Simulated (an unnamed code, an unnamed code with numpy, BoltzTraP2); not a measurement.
## RbLuSe2: |S| of holes against n = N_ionised, fitted and tested on a withheld row

System: RbLuSe2, 1 Rb, 1 Lu and 2 Se in the cell, space group R-3m. Cell as run: a = 8.194, b = 8.194, c = 8.194 Å, angles 28.9, 28.9, 28.9°, 4 atoms. From the study “RbLuSe2: polar coupling, polarons and model mobilities”.

Method: DFT PBEsol, scalar-relativistic, plane waves, PAW (unnamed code). Settings shared by all rows: cutoff 420 eV. The relaxation-time mobilities include in-scattering, computed again from the inputs after a first pass without it. The continuum model cannot tell whether a carrier traps itself on a few atoms, as holes do in many halides and oxides. Two models stand side by side: the polaron model dresses the carrier and counts polar modes alone, while the relaxation-time model keeps the bare mass and adds acoustic and impurity scattering, so their mobilities need not agree. Hellwarth's formula also reads low where kT is well under the phonon energy, by about 3kT/2ħω. These are closed-form models on parabolic, isotropic bands, good for trends.

Parabolic valleys; elastic rates added, polar scattering with in-scattering (Rode's ladder).

Results; the value marked ? is withheld:

```tsv
n = N_ionised (cm⁻³)	|S| of holes (μV/K)
1.000e15	1113
1.000e16	915
1.000e17	718
1.000e18	526
1.000e19	?
1.000e20	158
```

Q: Fit the rows given and predict the |S| of holes at n = N_ionised = 1.000e19 cm⁻³.

**Law.** For a non-degenerate semiconductor the Seebeck coefficient moves by (k/e) ln 10 = 198 μV/K for each decade of carriers, a straight line in log10 n. Only rows with |S| over 200 μV/K (a picked bound, near the onset of degeneracy) and past any maximum of |S| are used. In symbols, S = c0 + c1 log10 n, with |S| of holes in μV/K.

**Fit.** Least squares on 4 rows: the means are 16.5 for log10 n and 818 for the value; the sums about the means are Sxx = 5 and Sxy = -979. So c1 = Sxy/Sxx = -195.8 and c0 = 818 − c1 × 16.5 = 4048.7.

```tsv
n = N_ionised (cm⁻³)	log10 n	computed	fit	computed − fit
1.000e15	15	1113	1111.7	1.3
1.000e16	16	915	915.9	-0.9
1.000e17	17	718	720.1	-2.1
1.000e18	18	526	524.3	1.7
```

The slope is -196 μV/K a decade, 99 % of the non-degenerate 198.

**Prediction.** At n = N_ionised = 1.000e19 cm⁻³, log10 n = 19, so the law predicts 328.5 μV/K. The computed value is 337 μV/K, 8.5 above the prediction (2.6 % of it). The row lies beyond the fitted rows, so this is an extrapolation. The miss is 5.4 times the rms residual of the fit, 1.6.

Measured cost of this study's runs, whether or not they are used above (PBEsol, RbLuSe2, 4 atoms), all on 2 threads of Intel Xeon 6975P-C (Granite Rapids), shared host:

| program | run | k-mesh | cutoff | dense mesh | runs | wall time |
| --- | --- | --- | --- | --- | --- | --- |
| unnamed code | SCF | 6×6×6 | 420 eV | – | 1 | 2.7 s |
| unnamed code | cell relaxation | 9×9×9 | 420 eV | – | 2 | 23 to 34 s each |
| unnamed code | SCF, dense-mesh levels and bands, from a saved state | 9×9×9 | 420 eV | 18×18×18 | 1 | 40 s |
| unnamed code | SCF and states at listed k-points, from a saved state | 9×9×9 | 420 eV | – | 1 | 14 s |
| BoltzTraP2 | BoltzTraP2 interpolation and integration | – | – | 18×18×18 | 2 | 5.3 to 6.2 s each |
| unnamed code | relaxation of atoms and states at listed k-points | 6×6×6 | 420 eV | – | 6 | 12 to 26 s each |
| unnamed code | DFPT phonons | 9×9×9 | 420 eV | – | 1 | 13 min |
| unnamed code | SCF | 9×9×9 | 1360.6 eV | – | 1 | 37 s |
| unnamed code | SCF, dense-mesh levels and bands, from a saved state | 9×9×9 | 1360.6 eV | 18×18×18 | 1 | 2.8 min |
| unnamed code | SCF and states at listed k-points, from a saved state | 9×9×9 | 1360.6 eV | – | 1 | 82 s |

[Launcher and loader lines and one remark on files are left out of these logs.]

[Logs are printed without paths, hosts, clocks, repeated set-up lines and the standing remarks that a program may print on its own settings, such as how far it seeks lower states.]

[Hosts, paths, dates, database ids (printed as entryN), source tags and the programs' standing remarks are cut or masked in the printed files.]
